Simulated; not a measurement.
# The complex V_F-H in LiF (Fm-3m) at charge +1

Wanted: the geometry of V_F-H at charge +1 in LiF (Fm-3m), and the states that it brings. We take a cell of 54 host atoms with 1 F taken out and 1 H put in.

Program: an electronic-structure code. Level of theory: plane-wave PAW DFT, PBEsol; relaxation and single points of a defect supercell at fixed charge in a uniform background. Results are calculated unless marked as measured.

## (1) Set-up

The cell holds 54 atoms: 27 Li, 26 F and 1 H. Its edges and angles: a = 8.499 Å, b = 8.499 Å, c = 8.499 Å, α = 60.0°, β = 60.0°, γ = 60.0°. It derives from LiF (space group Fm-3m). Nearest the centre at fractional (0.500, 0.500, 0.500): H54 at 0.34 Å, Li28 at 2.00 Å, Li34 at 2.00 Å, Li32 at 2.00 Å, Li44 at 2.00 Å, Li46 at 2.00 Å, Li50 at 2.00 Å, F12 at 2.83 Å. The cell carries charge +1.

Coordinates:

```xyz
54
Lattice="0.0000 6.0099 6.0099 6.0099 0.0000 6.0099 6.0099 6.0099 0.0000" Properties=species:S:1:pos:R:3 pbc="T T T"
Li    0.0000    0.0000    0.0000
F     2.0033    2.0033    2.0033
Li    2.0033    2.0033    0.0000
F     4.0066    4.0066    2.0033
Li    4.0066    4.0066    0.0000
F     6.0099    6.0099    2.0033
Li    2.0033    0.0000    2.0033
F     4.0066    2.0033    4.0066
Li    4.0066    2.0033    2.0033
F     6.0099    4.0066    4.0066
Li    6.0099    4.0066    2.0033
F     8.0132    6.0099    4.0066
Li    4.0066    0.0000    4.0066
F     6.0099    2.0033    6.0099
Li    6.0099    2.0033    4.0066
F     8.0132    4.0066    6.0099
Li    8.0132    4.0066    4.0066
F    10.0165    6.0099    6.0099
Li    0.0000    2.0033    2.0033
F     2.0033    4.0066    4.0066
Li    2.0033    4.0066    2.0033
F     4.0066    6.0099    4.0066
Li    4.0066    6.0099    2.0033
F     6.0099    8.0132    4.0066
Li    2.0033    2.0033    4.0066
F     4.0066    4.0066    6.0099
Li    4.0066    4.0066    4.0066
Li    6.0099    6.0099    4.0066
F     8.0132    8.0132    6.0099
Li    4.0066    2.0033    6.0099
F     6.0099    4.0066    8.0132
Li    6.0099    4.0066    6.0099
F     8.0132    6.0099    8.0132
Li    8.0132    6.0099    6.0099
F    10.0165    8.0132    8.0132
Li    0.0000    4.0066    4.0066
F     2.0033    6.0099    6.0099
Li    2.0033    6.0099    4.0066
F     4.0066    8.0132    6.0099
Li    4.0066    8.0132    4.0066
F     6.0099   10.0165    6.0099
Li    2.0033    4.0066    6.0099
F     4.0066    6.0099    8.0132
Li    4.0066    6.0099    6.0099
F     6.0099    8.0132    8.0132
Li    6.0099    8.0132    6.0099
F     8.0132   10.0165    8.0132
Li    4.0066    4.0066    8.0132
F     6.0099    6.0099   10.0165
Li    6.0099    6.0099    8.0132
F     8.0132    8.0132   10.0165
Li    8.0132    8.0132    8.0132
F    10.0165   10.0165   10.0165
H     6.0099    6.3452    6.0099
```

Screening for the image-charge correction: ε∞ = 2.09, ε0 = 9.46, from a response run on this crystal (DFPT, PBEsol) at that run's own cell.

The cell's shortest repeat is 8.5 Å.

The total moment is held at 1 μB.

## (2) Relaxation, PBEsol

Random displacements of about 0.05 Å break the site symmetry at the start, so that the relaxation can reach a distorted minimum if there is one. Forces are taken at one point at (¼, ¼, ¼). The cell holds 1 electron fewer than the neutral one, with a uniform background that keeps it neutral on the whole. The electron count is odd, so at least one spin is unpaired; this run locks the moment at 1 μB.

The input, qp1_M1.relax/input.yaml:

```yaml
crystal:
  lattice:
    - [0.0, 2.00329385, 2.00329385]
    - [2.00329385, 0.0, 2.00329385]
    - [2.00329385, 2.00329385, 0.0]
  atoms:
    - { symbol: Li, position: [0.0, 0.0, 0.0] }
    - { symbol: F, position: [0.5, 0.5, 0.5] }
  supercell: [3, 3, 3]
  defects:
    - { vacancy: 27 }
    - { interstitial: { symbol: H, position: [0.527894, 0.472106, 0.527894] } }
total_charge: 1
basis:
  ecutwfc: 420
  xc_grid: 2
hamiltonian:
  xc: pbesol
  pseudopotentials: { kind: paw, paw: { folder: soft_1 }, xc_functional: pbe }
kpoints:
  mp_grid: { grid: [1, 1, 1], shift: [0.25, 0.25, 0.25] }
magnetization:
  spin_polarized: true
  initial_magnetization: 1
  spin_locking: { lock_magnetization: hard }
scf:
  occupations: { method: fixed }
  max_iter: 60
output:
  forces: true
  charged_corrections:
    epsilon: 2.09
    static_epsilon: 9.46
    defect_position: [0.5, 0.5, 0.5]
relax:
  f_tol: 0.02
  max_steps: 80
  random_displacement: { amplitude: 0.05, seed: 5177 }
checkpoint:
  write: "../qp1_M1.relax.run"
  compress: false
  write_wavefunctions: true
  write_every: 100000
```

Run with:

```bash
$ dft run input.yaml --threads 4 --pin off --max-ram 7536MiB --backend cpu --events-out ev --progress --plain --runs-dir out
```

Numbers of over 12 decimals in the logs are rounded to 6 here.

The log of the run:

```text
[... repeated set-up lines and file paths are left out, and long positions are rounded to six places ...]
Engine: dft, aarch64-unknown-linux-gnu
Pseudopotentials: kind: paw
Pseudopotential: Li, paw, valence charge 3, recommended cutoff 420 eV (normal), soft_1/Li.paw
Pseudopotential: F, paw, valence charge 7, recommended cutoff 420 eV (normal), soft_1/F.paw
Pseudopotential: H, paw, valence charge 1, recommended cutoff 420 eV (normal), soft_1/H.paw
Functional definition: PBEsol
  exchange = pbesol_x
  correlation = pbesol_c
Crystal: 54 atoms, lattice volume = 434.138 Å³
Basis set: ecut = 420 eV, 8441 PW (Γ), exchange–correlation on 120×120×120 points (8 copies of the dense FFT grid, shifted against one another)
Bands: 186, of which v1, the nominal top of the filled ones, is band 132 counted from 1 (131 counted from 0)
Symmetry: 1 space group operations
k-points: 1
Non-local potential: Li, projectors of the file, l = 0: 3, l = 1: 2, l = 2: 1
Non-local potential: F, projectors of the file, l = 0: 2, l = 1: 2, l = 2: 1
Non-local potential: H, projectors of the file, l = 0: 2, l = 1: 1
PAW form: soft (Blöchl's): semilocal exchange-correlation on the pseudo side does not see the compensation charge
PAW frozen core: F, regenerated for the run's functional, and the local potential with it (the file was generated under x = pbe(κ = 0.804, μ = 0.219515), c = pbe(β = 0.066725))
PAW one-centre angular grid: Li, 110 points (default); XC on 64 Gauss nodes
PAW one-centre angular grid: F, 110 points (default); XC on 64 Gauss nodes
PAW one-centre angular grid: H, 110 points (default); XC on 64 Gauss nodes
Initial density: superposition of atomic densities (chi_scale 0.1, normalization cell, long waves kept (reshape's long-wave potential 0.35 eV rms))
Starting moments: Σ|m| = 1 μB on 54 of 54 sites
Initial wavefunctions: pseudopotential atomic-orbital guess
Functional: x = pbesol(κ = 0.804, μ = 0.123457), c = pbesol(β = 0.046)
SCF iter   1: F=—  HF=-26389.414092 eV  |F-HF|=—  |Δ(HF+E_count)|=         —  Δρ=3.78e-2 (↑3.09e-2 ↓3.78e-2)  dr2=1.41e1  dr2_m=1.81e-1  M=1.000 μB ∫|m|=1.022 μB  β_m=0.30  ethr=3.10e-3  ⟨swp⟩=4.0  Hψ=1177  notcnv=0  defer=100
preconditioner: auto → Resta (q_TF=auto, 2.510 Å⁻¹)  ε∞=2.8  [insulator: Δε(μ)=0.039 eV  Ē_g=19.299 eV  n_scr=112 (ndim 8)  ℏωp=25.8 eV  f_vac=0.000  ε∞_Penn≈2.8]
spin=Collinear: Resta preconditioning applied to the charge; magnetization (m = ρ↑ − ρ↓) channel mixes plain (no charge-response kernel on spin).
SCF iter   2: F=—  HF=-26389.388518 eV  |F-HF|=—  |Δ(HF+E_count)|=   2.56e-2  Δρ=2.54e-2 (↑2.15e-2 ↓2.54e-2)  dr2=4.76e0  dr2_m=1.97e-1  M=1.000 μB ∫|m|=1.047 μB  β_m=0.42  ethr=3.10e-3  ⟨swp⟩=2.0  Hψ=396  notcnv=0  defer=101
SCF iter   3: F=—  HF=-26390.763233 eV  |F-HF|=—  |Δ(HF+E_count)|=    1.37e0  Δρ=1.53e-2 (↑1.32e-2 ↓1.53e-2)  dr2=1.81e0  dr2_m=1.02e-1  M=1.000 μB ∫|m|=1.042 μB  β_m=0.69  ethr=1.81e-3  ⟨swp⟩=2.0  Hψ=394  notcnv=0  defer=103
SCF iter   4: F=—  HF=-26391.453122 eV  |F-HF|=—  |Δ(HF+E_count)|=   6.90e-1  Δρ=8.14e-3 (↑6.55e-3 ↓8.14e-3)  dr2=5.51e-1  dr2_m=8.07e-3  M=1.000 μB ∫|m|=1.042 μB  β_m=0.59  ethr=6.88e-4  ⟨swp⟩=2.5  Hψ=460  notcnv=0  defer=104
SCF iter   5: F=—  HF=-26391.348304 eV  |F-HF|=—  |Δ(HF+E_count)|=   1.05e-1  Δρ=1.33e-3 (↑1.25e-3 ↓1.33e-3)  dr2=2.13e-2  dr2_m=7.40e-4  M=1.000 μB ∫|m|=1.043 μB  β_m=0.65  ethr=2.10e-4  ⟨swp⟩=2.0  Hψ=543  notcnv=0  defer=105
SCF iter   6: F=—  HF=-26391.355113 eV  |F-HF|=—  |Δ(HF+E_count)|=   6.81e-3  Δρ=7.47e-4 (↑6.66e-4 ↓7.47e-4)  dr2=6.09e-3  dr2_m=1.27e-4  M=1.000 μB ∫|m|=1.042 μB  β_m=0.64  ethr=8.08e-6  ⟨swp⟩=2.0  Hψ=543  notcnv=0  defer=105
SCF iter   7: F=—  HF=-26391.356641 eV  |F-HF|=—  |Δ(HF+E_count)|=   1.53e-3  Δρ=2.24e-4 (↑1.34e-4 ↓2.24e-4)  dr2=3.39e-4  dr2_m=3.42e-5  M=1.000 μB ∫|m|=1.041 μB  β_m=0.73  ethr=2.31e-6  ⟨swp⟩=2.0  Hψ=485  notcnv=0  defer=105
SCF iter   8: F=—  HF=-26391.356777 eV  |F-HF|=—  |Δ(HF+E_count)|=   1.36e-4  Δρ=9.90e-5 (↑7.29e-5 ↓9.90e-5)  dr2=7.54e-5  dr2_m=4.86e-6  M=1.000 μB ∫|m|=1.042 μB  β_m=0.70  ethr=1.29e-7  ⟨swp⟩=2.0  Hψ=476  notcnv=0  defer=105
SCF iter   9: F=—  HF=-26391.356774 eV  |F-HF|=—  |Δ(HF+E_count)|=   2.82e-6  Δρ=3.74e-5 (↑2.37e-5 ↓3.74e-5)  dr2=1.09e-5  dr2_m=1.08e-6  M=1.000 μB ∫|m|=1.042 μB  β_m=0.67  ethr=2.87e-8  ⟨swp⟩=2.0  Hψ=475  notcnv=0  defer=105
SCF iter  10: F=—  HF=-26391.356774 eV  |F-HF|=—  |Δ(HF+E_count)|=   7.44e-9  Δρ=1.21e-5 (↑1.08e-5 ↓1.21e-5)  dr2=1.38e-6  dr2_m=1.05e-7  M=1.000 μB ∫|m|=1.042 μB  β_m=0.66  ethr=3.80e-9  ⟨swp⟩=3.0  Hψ=800  notcnv=0
SCF iter  11: F=-26391.356774 eV  HF=-26391.356774 eV  |F-HF|=3.79e-8  |Δ(HF+E_count)|=   1.04e-7  Δρ=4.71e-6 (↑4.44e-6 ↓4.71e-6)  dr2=2.10e-7  dr2_m=1.97e-8  M=1.000 μB ∫|m|=1.042 μB  ethr=5.26e-10  ⟨swp⟩=2.0  Hψ=643  notcnv=0
SCF 1 converged in 11 iterations: F = -26391.356774 eV  dr2 = 2.10e-7
  greatest PAW one-centre occupation: 1.000 electrons in one spin orbital (limit 2), on the Li atom at site 45 (counted from 0), in its partial waves of l = 0
relax step   1: F+E_penalty+E_count = -26391.35677429 eV  Δ(F+E_penalty+E_count) = +0.000e0 eV  max|allowed force component| = 1.965e0 eV/Å  Δτ_max = 0.0000 Å  (11 SCF iters, dr2 threshold 1.00e-5 eV, accepted)
[... the SCF cycles and remarks between the steps are left out from here to the last step ...]
relax step   2: F+E_penalty+E_count = -26392.32681153 eV  Δ(F+E_penalty+E_count) = -9.700e-1 eV  max|allowed force component| = 1.079e0 eV/Å  Δτ_max = 0.1324 Å  (6 SCF iters, dr2 threshold 1.00e-4 eV, accepted)
relax step   3: F+E_penalty+E_count = -26392.73247672 eV  Δ(F+E_penalty+E_count) = -4.057e-1 eV  max|allowed force component| = 1.496e-1 eV/Å  Δτ_max = 0.2000 Å  (6 SCF iters, dr2 threshold 7.27e-5 eV, accepted)
relax step   4: F+E_penalty+E_count = -26392.74997107 eV  Δ(F+E_penalty+E_count) = -1.749e-2 eV  max|allowed force component| = 9.069e-3 eV/Å  Δτ_max = 0.0676 Å  (7 SCF iters, dr2 threshold 1.40e-6 eV, accepted)
iter 1 solved again at ethr=1.42e-10 eV; its pass at ethr=3.10e-3 eV (dr2=3.73e-7 eV) is discarded
SCF iter   1: F=—  HF=-26392.749971 eV  |F-HF|=—  |Δ(HF+E_count)|=         —  Δρ=5.54e-6 (↑4.89e-6 ↓5.54e-6)  dr2=3.72e-7  dr2_m=1.59e-8  M=1.000 μB ∫|m|=1.030 μB  β_m=0.30  ethr=1.42e-10  ⟨swp⟩=1.0  Hψ=904  notcnv=0  defer=96
SCF iter   2: F=—  HF=-26392.749971 eV  |F-HF|=—  |Δ(HF+E_count)|=   8.80e-8  Δρ=3.29e-6 (↑3.07e-6 ↓3.29e-6)  dr2=1.73e-7  dr2_m=1.00e-8  M=1.000 μB ∫|m|=1.030 μB  β_m=0.53  ethr=1.41e-10  ⟨swp⟩=2.0  Hψ=391  notcnv=0  defer=96
iter 3 did not close the SCF: its close was put off for a magnetic moment that had not settled (scf_convergence_deferred on its scf_iter line)
SCF iter   3: F=-26392.749971 eV  HF=-26392.749971 eV  |F-HF|=2.65e-8  |Δ(HF+E_count)|=   1.67e-7  Δρ=1.43e-6 (↑1.43e-6 ↓1.37e-6)  dr2=4.01e-8  dr2_m=2.06e-9  M=1.000 μB ∫|m|=1.030 μB  β_m=0.68  ethr=3.80e-11  ⟨swp⟩=3.0  Hψ=786  notcnv=0
SCF iter   4: F=-26392.749971 eV  HF=-26392.749971 eV  |F-HF|=5.75e-10  |Δ(HF+E_count)|=   3.82e-8  Δρ=2.57e-7 (↑1.91e-7 ↓2.57e-7)  dr2=3.74e-10  dr2_m=4.87e-11  M=1.000 μB ∫|m|=1.030 μB  ethr=1.53e-11  ⟨swp⟩=1.0  Hψ=910  notcnv=0
SCF 5 converged in 4 iterations: F = -26392.749971 eV  dr2 = 3.74e-10
relax step   5: F+E_penalty+E_count = -26392.74997123 eV  Δ(F+E_penalty+E_count) = -1.572e-7 eV  max|allowed force component| = 9.091e-3 eV/Å  Δτ_max = 0.0000 Å  (4 SCF iters, accepted)
NSCF: frozen V_eff on 1 k-points
the band table was solved once a step of the walk had ended and its energy, with any forces and stress, was formed, with the checks that follow a solve (1797 applications of the Hamiltonian). They found nothing against the state; [...]
SCF converged after 4 iterations
Magnetization: 1.0000 μB (132.0000 up, 131.0000 down)
Absolute magnetization: 1.0286 μB (∫|ρ↑−ρ↓|, with the PAW one-centre terms)
Spin contamination: 0.0013 ħ² per cell (⟨S²⟩ above its minimum at these occupations)
Per-site moments (μB) at R_I (Å): [(1.906265406431241e-5, 0.814399), (-1.2292242774555473e-5, 0.824560), (0.000254504, 0.824560), [... 51 left out ...]
Free energy (F): -26392.749971 eV
Harris-Foulkes:  -26392.749971 eV  (|F-HF|=5.75e-10)
Internal energy: -26392.749971 eV  (E = F + TS)
E sigma→0 (E₀):  -26392.749971 eV
Fermi energy:    0.869277 (↑ 0.864046, ↓ 0.869277) eV
--- Per-component energies (eV) ---
  E_band       = -3126.433243
  E_kinetic    = 5627.722868
  E_local      = -17437.574286  (includes V_loc(G=0)·N_el)
  E_nonlocal   = 1751.661014
  E_hartree    = 6083.873076
  E_xc         = -2241.929893
  E_vxc        = -2896.295974  (∫ρ·V_xc dr)
  E_paw        = -5765.656971  (= ΣΔE_a)
  E_vpaw       = -2339.719258  (= ΣTr[D̂ρ^β])
  E_aug_tail   = 0.025166  (compensation charges beyond the density's cutoff)
  E_ewald      = -14411.974454
  E_core_change = 1.103509  (= ΣΔE_core)
  E_smearing   = -0.000000  (= −TS)
  E_closure    = -0.000000  (closes the sum)
  E_deformation_potential = 15.646031  (in the stress; not in F)
  Σ components = -26392.749971   (vs F -26392.749971, Δ=0.00e0)
--- Forces (eV/Å), atoms counted from 1 ---
  atom   1  Li    -0.00116954    -0.00089905     0.00082906
  atom   2  F      0.00019371    -0.00117756    -0.00100398
  [... 7 atoms left out ...]
  atom  10  F     -0.00044248     0.00541421     0.00623701
  [... 13 atoms left out ...]
  atom  24  F      0.00105098    -0.00664574     0.00579260
  [... 3 atoms left out ...]
  atom  28  Li    -0.00018332     0.00291495    -0.00122551
  [... 2 atoms left out ...]
  atom  31  F     -0.00005650     0.00501449    -0.00520501
  atom  32  Li     0.00097267    -0.00006292     0.00011790
  [... 1 atom left out ...]
  atom  34  Li    -0.00028456    -0.00083933     0.00230284
  [... 9 atoms left out ...]
  atom  44  Li    -0.00058195     0.00113286     0.00208446
  [... 1 atom left out ...]
  atom  46  Li    -0.00042332     0.00117050    -0.00243345
  [... 3 atoms left out ...]
  atom  50  Li    -0.00071793    -0.00286887    -0.00085699
  [... 3 atoms left out ...]
  atom  54  H     -0.00111537    -0.00587708    -0.00087382
  max |Σ_I F_I| component: 1.64e-5 eV/Å
--- Charged-cell corrections in eV (Makov–Payne, q = +1.000 e, ε = 9.460) ---
  F (periodic)     = -26392.749971  (uncorrected; the corrections below are reported, never added to it)
  E_corr1          = +0.290309  (monopole, q²α_M/2εL)
  F Makov-Payne    = -26392.459662  (F + E_corr1; no measured alignment; for a localised charge, not one spread in a band: unchecked)
  no potential alignment in this run, which stands beside a crystal: run the host's input off dft write-host-input, and read the two finished runs by dft place-levels (neither reads a slab, a wire or a sheet, whose cell leaves a vacuum)
--- Band table (eV) ---
  k-point 0 ↑: bands = ["-39.3440", "-39.3335", "-39.3318", "-39.3315", [... 178 left out ...] "18.3169", "18.3179", "18.3885", "18.3901"]
  k-point 0 ↓: bands = ["-39.3422", "-39.3318", "-39.3301", "-39.3298", [... 178 left out ...] "18.4087", "18.4094", "18.5300", "18.5324"]
--- Relaxed structure (5 steps of the walk, 5 accepted, 0 SCFs on fresh bases) ---
  F+E_penalty+E_count = -26392.74997123 eV   max|allowed force component| = 9.091e-3 eV/Å
  atoms:
    - { symbol: Li, position: [-3.1478722790362758e-6, -0.000729, 0.001415] }
    - { symbol: F, position: [0.166381, 0.165557, 0.167720] }
    [... 7 atoms left out ...]
    - { symbol: F, position: [0.172825, 0.499232, 0.501352] }
    [... 13 atoms left out ...]
    - { symbol: F, position: [0.500035, 0.171909, 0.828722] }
    [... 3 atoms left out ...]
    - { symbol: Li, position: [0.316457, 0.315834, 0.684776] }
    [... 2 atoms left out ...]
    - { symbol: F, position: [0.500066, 0.826524, 0.174078] }
    - { symbol: Li, position: [0.316678, 0.682639, 0.317851] }
    [... 1 atom left out ...]
    - { symbol: Li, position: [0.316420, 0.682724, 0.685032] }
    [... 9 atoms left out ...]
    - { symbol: Li, position: [0.683400, 0.315750, 0.317856] }
    [... 1 atom left out ...]
    - { symbol: Li, position: [0.683631, 0.315716, 0.684943] }
    [... 3 atoms left out ...]
    - { symbol: Li, position: [0.683590, 0.682813, 0.317901] }
    [... 3 atoms left out ...]
    - { symbol: H, position: [0.500881, 0.498714, 0.502257] }
```

Elapsed: 31 s, on 4 threads of Arm Neoverse V2, shared host; peak memory 1.2 GiB; 2 min of CPU time.

The steps of the relaxation:

```tsv
step	energy less that of the first step (eV)	largest force component (eV/Å)
1	0.0000	1.9653
2	-0.9700	1.0787
3	-1.3757	0.1496
4	-1.3932	0.0091
5	-1.3932	0.0091
```

The atoms that moved most (Å, from the sites as typed, ahead of the random displacement, the mean shift of all atoms taken out):

```tsv
atom	dx	dy	dz	length
H54	0.002	-0.319	0.002	0.319
Li46	0.000	0.210	0.000	0.210
Li50	0.000	0.007	0.203	0.203
Li34	0.203	0.006	-0.001	0.203
Li44	-0.203	0.005	-0.001	0.203
Li28	0.000	0.005	-0.202	0.202
Li32	-0.001	-0.195	0.000	0.195
F10	0.000	0.043	0.037	0.056
```

The largest force component ends at 0.0091 eV/Å, within the tolerance of 0.02 eV/Å. The energy fell by 1.39 eV, counted from the randomly displaced start.

The atoms nearest to the centre after the run:

```tsv
atom	distance (Å)
H54	0.020
Li32	2.196
Li44	2.202
Li50	2.202
Li28	2.210
Li34	2.210
Li46	2.215
F31	2.773
F26	2.774
F43	2.777
F10	2.778
F16	2.778
F22	2.781
F33	2.782
F45	2.784
F39	2.786
```

Neighbours of the added atoms: H54: Li46 2.20, Li34 2.20, Li50 2.20 Å.

(Part 1 of 2 ends here.)

[Logs are printed without paths, hosts, clocks, repeated set-up lines and the standing remarks that a program may print on its own settings, such as how far it seeks lower states.]

[Hosts, paths, dates, database ids (printed as entryN), source tags and the programs' standing remarks are cut or masked in the printed files.]

[A defect's name tells the site on which it was built; relaxed atoms can leave that site.]

[For some hosts the program warned that the k-mesh of the response run may be too coarse for force constants and the static dielectric constant; such warnings are not shown here.]
